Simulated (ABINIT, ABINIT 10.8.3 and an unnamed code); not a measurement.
## CdS (Hawleyite): one GW calculation in two programs

At matched settings, how closely do two programs agree for CdS (Hawleyite)?

Program: ABINIT 10.8.3 and the unnamed code. Level of theory: PBE and many-body steps on it, plane waves. Results are calculated unless marked as measured.

### 1. Starting point

The structure is cubic, space group F-43m (No. 216). Conventional cell: a = 5.833 Å, b = 5.833 Å, c = 5.833 Å, α = 90.00°, β = 90.00°, γ = 90.00°. Nearest to Cd lie 4 S at 2.53 Å. Nearest to S lie 4 Cd at 2.53 Å. Farther neighbours and most contacts between anions are not listed.

Coordinates:

```cif
data_structure
_symmetry_space_group_name_H-M 'P 1'
_symmetry_Int_Tables_number 1
_cell_length_a 4.1246
_cell_length_b 4.1246
_cell_length_c 4.1246
_cell_angle_alpha 60.000
_cell_angle_beta 60.000
_cell_angle_gamma 60.000
_cell_volume 49.62
loop_
_atom_site_label
_atom_site_type_symbol
_atom_site_fract_x
_atom_site_fract_y
_atom_site_fract_z
_atom_site_occupancy
Cd1 Cd 0.00000 0.00000 0.00000 1
S2 S 0.25000 0.25000 0.25000 1
```

The cell and positions come from the Crystallography Open Database and are kept as given unless a step says otherwise.

### 2. Empty states on the mesh, 4×4×4 mesh, 137 bands

This step: ABINIT 10.8.3; DFT, PBE, plane waves, norm-conserving pseudopotentials.

The sums over transitions need many empty states on a uniform mesh; this step solves for them.

run.abi reads:

```
acell 3*1.0 Angstrom
rprim 
  -0.000000000000 2.916500000000 2.916500000000
  2.916500000000 -0.000000000000 2.916500000000
  2.916500000000 2.916500000000 -0.000000000000
ntypat 2
znucl 48 16
natom 2
typat 1 2
xred 
  0.000000000000 0.000000000000 0.000000000000
  0.250000000000 0.250000000000 0.250000000000
pp_dirpath "pseudos"
pseudos "Cd.upf, S.upf"
ecut 47
ngkpt 4 4 4
nshiftk 1
shiftk 0 0 0
kptopt 1
chksymbreak 0
iscf -2
irdden 1
istwfk *1
nband 137
nbdbuf 12
tolwfr 1e-09
nstep 60
prtvol 0
indata_prefix "in"
outdata_prefix "out"
tmpdata_prefix "tmp"
```

Run with:

```bash
OMP_NUM_THREADS=1 mpirun -n 4 abinit run.abi > log
```

Numbers of over 12 decimals in the logs are rounded to 6 here.

The program printed:

```text
.Version 10.8.3 of ABINIT. v10.8.2 released Aug 2026.

 Symmetries : space group F-4 3 m (#216); Bravais cF (face-center cubic)
[... echo of the input left out ...]
== DATASET  1 ==================================================================
-   mpi_nproc: 4, omp_nthreads: 1 (-1 if OMP is not activated)

--- !DatasetInfo
iteration_state: {dtset: 1, }
dimensions: {natom: 2, nkpt: 8, mband: 137, nsppol: 1, nspinor: 1, nspden: 1, mpw: 5180, }
cutoff_energies: {ecut:  47.0, pawecutdg:  -1.0, }
[...]
3.31331    3.39122    3.46317    3.46317    3.46317    3.59098    3.59098    3.59098
   3.67159    3.67166    3.67172    3.69848    3.69854    3.70227    3.71550    3.71744
   3.72528
 prteigrs : prtvol=0 or 1, do not print more k-points.

== END DATASET(S) ==============================================================
================================================================================

 -outvars: echo values of variables after computation  --------
            nband         137
             nkpt           8
          spgroup         216
 [... the other variables as echoed above ...]

 Calculation completed.
```

This step gave:

| Item | Value |
| --- | --- |
| gap | 1.145 eV |
| k of the valence top | 0, 0, 0 |
| k of the conduction bottom | 0, 0, 0 |
| least direct gap | 1.145 eV |
| k points computed | 8 |
| lowest point of the top converged band, above the valence top | 89.8716 eV |

On this mesh the gap is 1.145 eV.

The density comes from a self-consistent run that is not shown.

### 3. Screening, 4×4×4 mesh, 58 bands, screening to 114.3 eV

The RPA dielectric matrix is built and inverted for each q.

This step: RPA screening on PBE, plane waves, norm-conserving pseudopotentials.

Changes to run.abi since step 2:

```diff
@@ -20,10 +20,11 @@
 chksymbreak 0
-iscf -2
-irdden 1
 istwfk *1
-nband 137
-nbdbuf 12
-tolwfr 1e-09
-nstep 60
-prtvol 0
+occopt 1
+irdwfk 1
+optdriver 3
+nband 58
+ecuteps 4.2
+inclvkb 2
+awtr 1
+symchi 1
 indata_prefix "in"
```

The program printed:

```text
.Version 10.8.3 of ABINIT. v10.8.2 released Aug 2026.

 Symmetries : space group F-4 3 m (#216); Bravais cF (face-center cubic)
[... echo of the input left out ...]
== DATASET  1 ==================================================================
-   mpi_nproc: 4, omp_nthreads: 1 (-1 if OMP is not activated)

--- !DatasetInfo
iteration_state: {dtset: 1, }
dimensions: {natom: 2, nkpt: 8, mband: 58, nsppol: 1, nspinor: 1, nspden: 1, mpw: 5180, }
cutoff_energies: {ecut:  47.0, pawecutdg:  -1.0, }
electrons: {nelect:   2.60000000E+01, charge:   0.00000000E+00, occopt:   1.00000000E+00, tsmear:   1.00000000E-02, }

 SCREENING: Calculation of the susceptibility and dielectric matrices

 Based on a program developped by R.W. Godby, V. Olevano, G. Onida, and L. Reining.
 Incorporated in ABINIT by V. Olevano, G.-M. Rignanese, and M. Torrent.
.Using double precision arithmetic ; gwpc =  8

[... cell and pseudopotentials left out ...]
--------------------------------------------------------------------------------

 ==== K-mesh for the wavefunctions ====
 Number of points in the irreducible wedge :     8
[... list of points left out ...]
 Together with 24 symmetry operations and time-reversal symmetry
 yields    64 points in the full Brillouin Zone.

 ==== Q-mesh for the screening function ====
 Number of points in the irreducible wedge :     8
[... list of points left out ...]
 Together with 24 symmetry operations and time-reversal symmetry
 yields    64 points in the full Brillouin Zone.

 setmesh: FFT mesh size selected  =    32x   32x   32
          total number of points  =        32768

 vcoul_init : cutoff-mode = AUXILIARY_FUNCTION
 q-points for optical limit:   1
     1)      0.000010    0.000020    0.000030

- screening: taking advantage of time-reversal symmetry
- Maximum band index for partially occupied states nbvw = 13
- Remaining bands to be divided among processors   nbcw = 45
- Number of bands treated by each node ~11

 Number of electrons calculated from density =   26.0000; Expected =   26.0000
 average of density, n =  0.077653
 r_s =    1.4541
 omega_plasma =   26.8804 [eV]

 calculating chi0 at frequencies [eV] :
  1    0.000000E+00    0.000000E+00
  2    0.000000E+00    2.688042E+01

--------------------------------------------------------------------------------
  q-point number  1        q = ( 0.000000, 0.000000, 0.000000) [r.l.u.]
--------------------------------------------------------------------------------
[... chi0 elements left out ...]
 For q-point:  0.000010 0.000020 0.000030
  dielectric constant =  11.0517
  dielectric constant without local fields =  11.7482

  Average fulfillment of the sum rule on Im[epsilon] for q-point    1 :     42.27  [%]
[... wings left out ...]
  q-point number  2        q = ( 0.250000, 0.000000, 0.000000) [r.l.u.]
--------------------------------------------------------------------------------
[... chi0 elements left out ...]
  Average fulfillment of the sum rule on Im[epsilon] for q-point    2 :     57.21  [%]

 [... 6 further q-points ...]
```

This step gave:

| Property | Result |
| --- | --- |
| ε∞ with local fields, on this mesh, along the program's q direction | 11.05 |
| the same without local fields | 11.75 |
| plasma frequency | 26.88 eV |
| plane waves in the screening matrix | 137 |

Local fields lower ε∞ by 6 %. On a Γ-centred mesh this coarse the value itself is usually too large, while a short band sum pulls it down.

### 4. ABINIT, norm-conserving, Godby-Needs plasmon pole

The self-energy is evaluated for the states that the input lists, and the levels follow from it, in one-shot runs by the linearised quasiparticle equation.

This step: G0W0 on PBE, plane waves, norm-conserving pseudopotentials.

Changes to run.abi since step 3:

```diff
@@ -23,8 +23,15 @@
 irdwfk 1
-optdriver 3
+optdriver 4
 nband 58
+gwcalctyp 0
+ecutsigx 47
+symsigma 1
+nkptgw 1
+kptgw 
+  0.0000000000 0.0000000000 0.0000000000
+bdgw 
+  11 17
 ecuteps 4.2
-inclvkb 2
-awtr 1
-symchi 1
+irdscr 1
+ppmodel 1
 indata_prefix "in"
```

The program printed:

```text
.Version 10.8.3 of ABINIT. v10.8.2 released Aug 2026.

 Symmetries : space group F-4 3 m (#216); Bravais cF (face-center cubic)
[... echo of the input left out ...]
== DATASET  1 ==================================================================
-   mpi_nproc: 4, omp_nthreads: 1 (-1 if OMP is not activated)

--- !DatasetInfo
iteration_state: {dtset: 1, }
dimensions: {natom: 2, nkpt: 8, mband: 58, nsppol: 1, nspinor: 1, nspden: 1, mpw: 5180, }
cutoff_energies: {ecut:  47.0, pawecutdg:  -1.0, }
electrons: {nelect:   2.60000000E+01, charge:   0.00000000E+00, occopt:   1.00000000E+00, tsmear:   1.00000000E-02, }

 SIGMA: Calculation of the GW corrections

 Based on a program developped by R.W. Godby, V. Olevano, G. Onida, and L. Reining.
 Incorporated in ABINIT by V. Olevano, G.-M. Rignanese, and M. Torrent.
.Using double precision arithmetic ; gwpc =  8

[... cell and pseudopotentials left out ...]
--------------------------------------------------------------------------------

 ==== K-mesh for the wavefunctions ====
 Number of points in the irreducible wedge :     8
[... list of points left out ...]
 Together with 24 symmetry operations and time-reversal symmetry
 yields    64 points in the full Brillouin Zone.

 ==== Q-mesh for screening function ====
 Number of points in the irreducible wedge :     8
[... list of points left out ...]
 Together with 24 symmetry operations and time-reversal symmetry
 yields    64 points in the full Brillouin Zone.

 vcoul_init : cutoff-mode = AUXILIARY_FUNCTION
 q-points for optical limit:   1
     1)      0.000010    0.000020    0.000030
 setmesh: FFT mesh size selected  =    50x   50x   50
          total number of points  =       125000

 Number of electrons calculated from density =   26.0000; Expected =   26.0000
 average of density, n =  0.077653
 r_s =    1.4541
 omega_plasma =   26.8804 [eV]

 === KS Band Gaps ===
  >>>> For spin  1
   Minimum direct gap =   1.1447 [eV], located at k-point      :   0.0000  0.0000  0.0000
   Fundamental gap    =   1.1447 [eV], Top of valence bands at :   0.0000  0.0000  0.0000
                                       Bottom of conduction at :   0.0000  0.0000  0.0000
 SIGMA fundamental parameters:
 PLASMON POLE MODEL  1
 number of plane-waves for SigmaX                 5065
 number of plane-waves for SigmaC and W            137
 number of plane-waves for wavefunctions          5065
 number of bands                                    58
 number of independent spin polarizations            1
 number of spinorial components                      1
 number of k-points in IBZ                           8
 number of q-points in IBZ                           8
 number of symmetry operations                      24
 number of k-points in BZ                           64
 number of q-points in BZ                           64
 number of frequencies for dSigma/dE                 9
 frequency step for dSigma/dE [eV]                0.25
 number of omega for Sigma on real axis              0
 max omega for Sigma on real axis  [eV]           0.00
 zcut for avoiding poles [eV]                     0.10

 EPSILON^-1 parameters (SCR file):
 dimension of the eps^-1 matrix on file            137
 dimension of the eps^-1 matrix used               137
 number of plane-waves for wavefunctions          5065
 number of bands                                    58
 number of q-points in IBZ                           8
 number of frequencies                               2
 number of real frequencies                          1
 number of imag frequencies                          1

 matrix elements of self-energy operator (all in [eV])

 Perturbative Calculation

--- !SelfEnergy_ee
iteration_state: {dtset: 1, }
kpoint     : [   0.000,    0.000,    0.000, ]
spin       : 1
KS_gap     :    1.145
QP_gap     :    2.035
Delta_QP_KS:    0.890
data: !SigmaeeData |
     Band     E0 <VxcDFT>   SigX SigC(E0)      Z dSigC/dE  Sig(E)    E-E0       E
       11   4.366 -15.389 -18.420   2.464   0.783  -0.278 -15.833  -0.444   3.922
       12   4.366 -15.389 -18.420   2.464   0.783  -0.278 -15.833  -0.444   3.922
       13   4.366 -15.389 -18.420   2.464   0.783  -0.278 -15.833  -0.444   3.922
       14   5.511 -10.636  -6.668  -3.419   0.814  -0.229 -10.190   0.446   5.957
       15  10.897 -10.642  -5.801  -3.971   0.813  -0.230  -9.936   0.707  11.604
       16  10.897 -10.642  -5.801  -3.971   0.813  -0.230  -9.936   0.707  11.604
       17  10.897 -10.642  -5.801  -3.971   0.813  -0.230  -9.936   0.707  11.604

== END DATASET(S) ==============================================================
================================================================================

 -outvars: echo values of variables after computation  --------
           etotal      0.0000000000E+00
            nband          58
             nkpt           8
          spgroup         216
 [... the other variables as echoed above ...]

 Calculation completed.
```

This step gave:

| Property | Result |
| --- | --- |
| G0W0 gap on the points computed | 2.035 eV |
| starting gap on the mesh | 1.145 eV |
| k of the valence top | 0, 0, 0 |
| k of the conduction bottom | 0, 0, 0 |
| Z at the valence top | 0.783 |
| Z at the conduction bottom | 0.814 |
| least direct G0W0 gap on the computed points | 2.035 eV |

The gap on the mesh goes from 1.14 eV to 2.03 eV, a correction of +0.89 eV.

### 5. The unnamed code, norm-conserving, Godby-Needs plasmon pole

This step: unnamed code; G0W0 on PBE, plane waves, norm-conserving pseudopotentials.

G0W0 replaces the xc potential by the self-energy, built once from these orbitals. Only a window of levels is corrected, while the sums run over the empty bands that the input names.

input.yaml reads:

```yaml
crystal:
  lattice:
    - [0.0, 2.9165, 2.9165]
    - [2.9165, 0.0, 2.9165]
    - [2.9165, 2.9165, 0.0]
  atoms:
    - { symbol: Cd, position: [0.0, 0.0, 0.0] }
    - { symbol: S, position: [0.25, 0.25, 0.25] }
kpoints:
  mp_grid: { grid: [4, 4, 4] }
hamiltonian:
  xc: pbe
  pseudopotentials: { kind: nc, accuracy: standard }
scf:
  occupations: { method: fixed }
gw:
  n_empty_bands: 45
  ecut_chi: 114.29
  qp_bands: [v2, c2]
  qp_kpoints: [[0.0, 0.0, 0.0]]
  screening: { model: godby_needs }
  pair_densities: pseudo
  plasmon_pole_fit_frequency: 26.8804
basis:
  ecutwfc: 1278.94
```

Run with:

```bash
dft run input.yaml --threads 4 --pin off --max-ram 5529MiB --backend cpu --events-out ev --progress --plain --runs-dir out
```

The program printed:

```text
Warning: basis.ecutwfc = 1278.94 eV is below the records' recommended 1387.780699 eV, and the density's cutoff is lower with it unless basis.ecutrho_ratio is high enough to keep the records' density cutoff: compare with a run at a higher cutoff
Engine: dft, x86_64-unknown-linux-gnu
Pseudopotentials: kind: nc
Pseudopotential: Cd, nc, valence charge 20, recommended cutoff 1387.780699 eV (normal), Cd.nc.paw (PseudoDojo's, or run here from an input of PseudoDojo's; its table is named by hamiltonian.pseudopotentials.accuracy)
Pseudopotential: S, nc, valence charge 6, recommended cutoff 770 eV (normal), S.nc.paw (PseudoDojo's, or run here from an input of PseudoDojo's; its table is named by hamiltonian.pseudopotentials.accuracy)
Functional definition: PBE
  parameter kappa = 0.804
  parameter beta = 0.066725
  exchange = pbe_x(kappa = kappa, mu = beta*pi^2/3)
  correlation = pbe_c(beta = beta)
Crystal: 2 atoms, lattice volume = 49.615 Å³
Basis set: ecut = 1278.94 eV, 5065 PW (Γ)
Bands: 17, of which v1, the nominal top of the filled ones, is band 13 counted from 1 (12 counted from 0)
Symmetry: 24 space group operations
Space group: F-43m (ITA 216), of the structure as read, at distance tolerance 3.7e-5 Å
k-points: 8 of 64 (time reversal used)
Non-local potential: Cd, projectors of the file, l = 0: 2, l = 1: 2, l = 2: 2
Non-local potential: S, projectors of the file, l = 0: 2, l = 1: 2, l = 2: 2
Initial density: superposition of atomic densities (chi_scale 0.1, normalization cell, long waves kept (reshape's long-wave potential 0.00 eV rms))
Initial wavefunctions: pseudopotential atomic-orbital guess
Functional: x = pbe(κ = 0.804, μ = 0.219515), c = pbe(β = 0.066725)
SCF iter   1: F=—  HF=-5071.850339 eV  |F-HF|=—  |Δ(HF+E_count)|=         —  Δρ=3.42e-2  dr2=4.35e-1  ethr=3.10e-3  ⟨swp⟩=5.8  Hψ=675  notcnv=0  defer=7
preconditioner: auto → none  [insulator: Δε(μ)=1.359 eV  Ē_g=12.600 eV  n_scr=14 (ndim 8)  ℏωp=22.4 eV  f_vac=0.068  ε∞_Penn≈4.2]
SCF iter   2: F=—  HF=-5071.747016 eV  |F-HF|=—  |Δ(HF+E_count)|=   1.03e-1  Δρ=1.22e-2  dr2=3.33e-2  ethr=1.67e-3  ⟨swp⟩=2.5  Hψ=290  notcnv=0  defer=13
SCF iter   3: F=—  HF=-5071.747034 eV  |F-HF|=—  |Δ(HF+E_count)|=   1.76e-5  Δρ=5.27e-3  dr2=6.72e-3  ethr=1.28e-4  ⟨swp⟩=2.1  Hψ=258  notcnv=0  defer=13
SCF iter   4: F=—  HF=-5071.748127 eV  |F-HF|=—  |Δ(HF+E_count)|=   1.09e-3  Δρ=1.43e-3  dr2=9.37e-4  ethr=2.58e-5  ⟨swp⟩=2.6  Hψ=230  notcnv=0  defer=13
SCF iter   5: F=—  HF=-5071.747836 eV  |F-HF|=—  |Δ(HF+E_count)|=   2.92e-4  Δρ=2.43e-4  dr2=1.05e-5  ethr=3.61e-6  ⟨swp⟩=2.0  Hψ=254  notcnv=0  defer=16
SCF iter   6: F=—  HF=-5071.747848 eV  |F-HF|=—  |Δ(HF+E_count)|=   1.26e-5  Δρ=4.16e-5  dr2=2.73e-7  ethr=4.02e-8  ⟨swp⟩=2.0  Hψ=213  notcnv=0  defer=10
SCF iter   7: F=-5071.747849 eV  HF=-5071.747849 eV  |F-HF|=3.27e-9  |Δ(HF+E_count)|=   1.26e-7  Δρ=1.17e-5  dr2=1.55e-8  ethr=3.85e-10  ⟨swp⟩=8.0  Hψ=743  notcnv=0
SCF 1 converged in 7 iterations: F = -5071.747849 eV  dr2 = 1.55e-8
NSCF: frozen V_eff on 8 k-points
G₀W₀ screening: q 1/8
[... further progress lines ...]
NSCF: frozen V_eff on 1 k-points
SCF converged after 7 iterations
Free energy (F): -5071.747849 eV
Harris-Foulkes:  -5071.747849 eV  (|F-HF|=3.27e-9)
Internal energy: -5071.747849 eV  (E = F + TS)
E sigma→0 (E₀):  -5071.747849 eV
Fermi energy:    7.002095 eV
--- Per-component energies (eV) ---
  E_band       = -505.060681
  E_kinetic    = 1779.769431
  E_local      = -5331.094339  (includes V_loc(G=0)·N_el)
  E_nonlocal   = 156.278596
  E_hartree    = 1773.673636
  E_xc         = -745.393874
  E_vxc        = -657.356706  (∫ρ·V_xc dr)
  E_ewald      = -2704.981299
  E_smearing   = -0.000000  (= −TS)
  E_closure    = 0.000000  (closes the sum)
  Σ components = -5071.747849   (vs F -5071.747849, Δ=0.00e0)
--- Band table (eV; the first three rows and the last of 8) ---
  k-point 0: bands = [... 9 lower, -0.2632, 7.0021, 7.0021, 7.0021, 8.1368, 13.5197, 13.5197, 13.5197]
  k-point 1: bands = [... 9 lower, -0.2589, 4.5071, 6.6055, 6.6055, 9.7731, 13.2728, 14.0225, 14.0225]
  k-point 2: bands = [... 9 lower, 0.1189, 2.5998, 6.2507, 6.2507, 10.0047, 13.9868, 13.9868, 14.4605]
  k-point 7: bands = [... 9 lower, 0.3695, 3.1000, 4.7370, 4.8140, 12.4186, 12.4244, 14.2187, 15.0357]
--- G₀W₀: ω_p = 26.8804 eV, 64 q-points, 45 empty bands' worth ---
  eigenvalues of the whole cell's RPA ε∞ on this k-mesh (on a slab, of 1 + 4πα/V) = 10.6970, 10.6970, 10.6970; static W/v taken at q = 0 is 0.093484
  GN-PPA: 226466/1211443 pairs with Re ω̃² < 0 across q-mesh
  bands read: the sum over 58 bands ends inside a degenerate multiplet in 1 slot, whose members it reads at an even weight; the widest, k=2: bands 58 to 59 (counted from 1) at 1/2 each
    ik  band        ε_KS         Σx   Σc(E_QP)       V_xc       Z   E_QP_lin       E_QP  E_QP is
     0    12      7.0021   -18.5123     2.6694   -15.3762  0.7796     6.5340     6.5354  root
     0    13      7.0021   -18.5123     2.6694   -15.3762  0.7796     6.5340     6.5354  root
     0    14      8.1368    -6.6783    -3.5784   -10.6441  0.8124     8.5251     8.5243  root
     0    15     13.5197    -5.8031    -4.1678   -10.6424  0.8085    14.1950    14.1912  root
```

Elapsed: 3.1 s, on 4 threads; peak memory 0.57 GiB; 11 s of CPU time.

Numbers from this step:

```
G0W0 gap on the points computed : 1.989 eV
starting gap on the mesh        : 1.135 eV
Z at the valence top            : 0.7796
Z at the conduction bottom      : 0.8124
k of the valence top            : 0, 0, 0
k of the conduction bottom      : 0, 0, 0
gap by the linearised equation  : 1.991 eV
```

Against G0W0 in ABINIT (4×4×4 mesh, 58 bands, screening to 114.3 eV, Godby-Needs plasmon pole), the gap moves by −0.046 eV.

(Part 1 of 2 ends here.)

[Paths, hosts, dates, memory and timing lines, banners, echoed tables and standing remarks are left out of the program output.]

[Logs are printed without paths, hosts, clocks, repeated set-up lines and the standing remarks that a program may print on its own settings, such as how far it seeks lower states.]

[Runs of the session that timed out or met a known fault of the program may be left out.]

[Hosts, paths, dates, database ids (printed as entryN), source tags and the programs' standing remarks are cut or masked in the printed files.]

[G0W0 gaps are taken among the corrected bands and points alone; a level outside them can change the order at an edge.]

[Where the unnamed code stands beside ABINIT at settings called matched, ABINIT's density can come from a denser mesh and the files from another edition; pairs whose starting gaps differed by over 0.03 eV were left out, so agreement reads better than it is.]
